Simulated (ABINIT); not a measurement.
Two runs on BN (Qingsongite).

```cif
data_structure
_symmetry_space_group_name_H-M 'P 1'
_symmetry_Int_Tables_number 1
_cell_length_a 2.5562
_cell_length_b 2.5562
_cell_length_c 2.5562
_cell_angle_alpha 60.000
_cell_angle_beta 60.000
_cell_angle_gamma 60.000
_cell_volume 11.81
loop_
_atom_site_label
_atom_site_type_symbol
_atom_site_fract_x
_atom_site_fract_y
_atom_site_fract_z
_atom_site_occupancy
B1 B 0.00000 0.00000 0.00000 1
N2 N 0.25000 0.25000 0.25000 1
```

The cell and positions come from the Crystallography Open Database and are kept as given unless a step says otherwise.

The first (ABINIT, G0W0 on PBE, norm-conserving files, 8×8×8 mesh, 41 bands, screening to 149.7 eV, Godby-Needs plasmon pole) moved the gap on the mesh from 4.53 eV to 5.91 eV.

Question: What gap does the second give (ABINIT, G0W0 on PBE, norm-conserving files, 8×8×8 mesh, 63 bands, screening to 203.5 eV, Godby-Needs plasmon pole)?

5.96 eV, that is +0.05 eV from the first. More bands and a higher cutoff deepen the correlation part, unequally for the two edges.

In the G0W0 run levels were corrected at 3 k points alone, so a gap called «on the mesh» is the least over those, and an edge elsewhere would be missed.

Measured cost of this study's runs, whether or not they are used above (ABINIT, PBE, BN, 2 atoms, cutoff 36 Ha), all on 4 MPI ranks of Arm Neoverse V1, shared host:

| run | k-mesh | bands | screening cutoff | frequencies | wall time |
| --- | --- | --- | --- | --- | --- |
| SCF | 10×10×10 | – | – | – | 5.1 s |
| states at fixed density | 8×8×8 | 311 | – | – | 9.7 s |
| screening | 8×8×8 | 41 | 5.5 Ha | plasmon pole | 32 s |
| G0W0 self-energy | 8×8×8 | 41 | 5.5 Ha | plasmon pole | 4.3 s |
| screening | 8×8×8 | 63 | 7.5 Ha | plasmon pole | 38 s |
| G0W0 self-energy | 8×8×8 | 63 | 7.5 Ha | plasmon pole | 5.3 s |

Each time is that of one step. Some steps read the files of earlier runs, which need not all be listed here.

[Paths, hosts, dates, memory and timing lines, banners, echoed tables and standing remarks are left out of the program output.]

[Logs are printed without paths, hosts, clocks, repeated set-up lines and the standing remarks that a program may print on its own settings, such as how far it seeks lower states.]

[Runs of the session that timed out or met a known fault of the program may be left out.]

[Hosts, paths, dates, database ids (printed as entryN), source tags and the programs' standing remarks are cut or masked in the printed files.]

[G0W0 gaps are taken among the corrected bands and points alone; a level outside them can change the order at an edge.]

[Where the unnamed code stands beside ABINIT at settings called matched, ABINIT's density can come from a denser mesh and the files from another edition; pairs whose starting gaps differed by over 0.03 eV were left out, so agreement reads better than it is.]
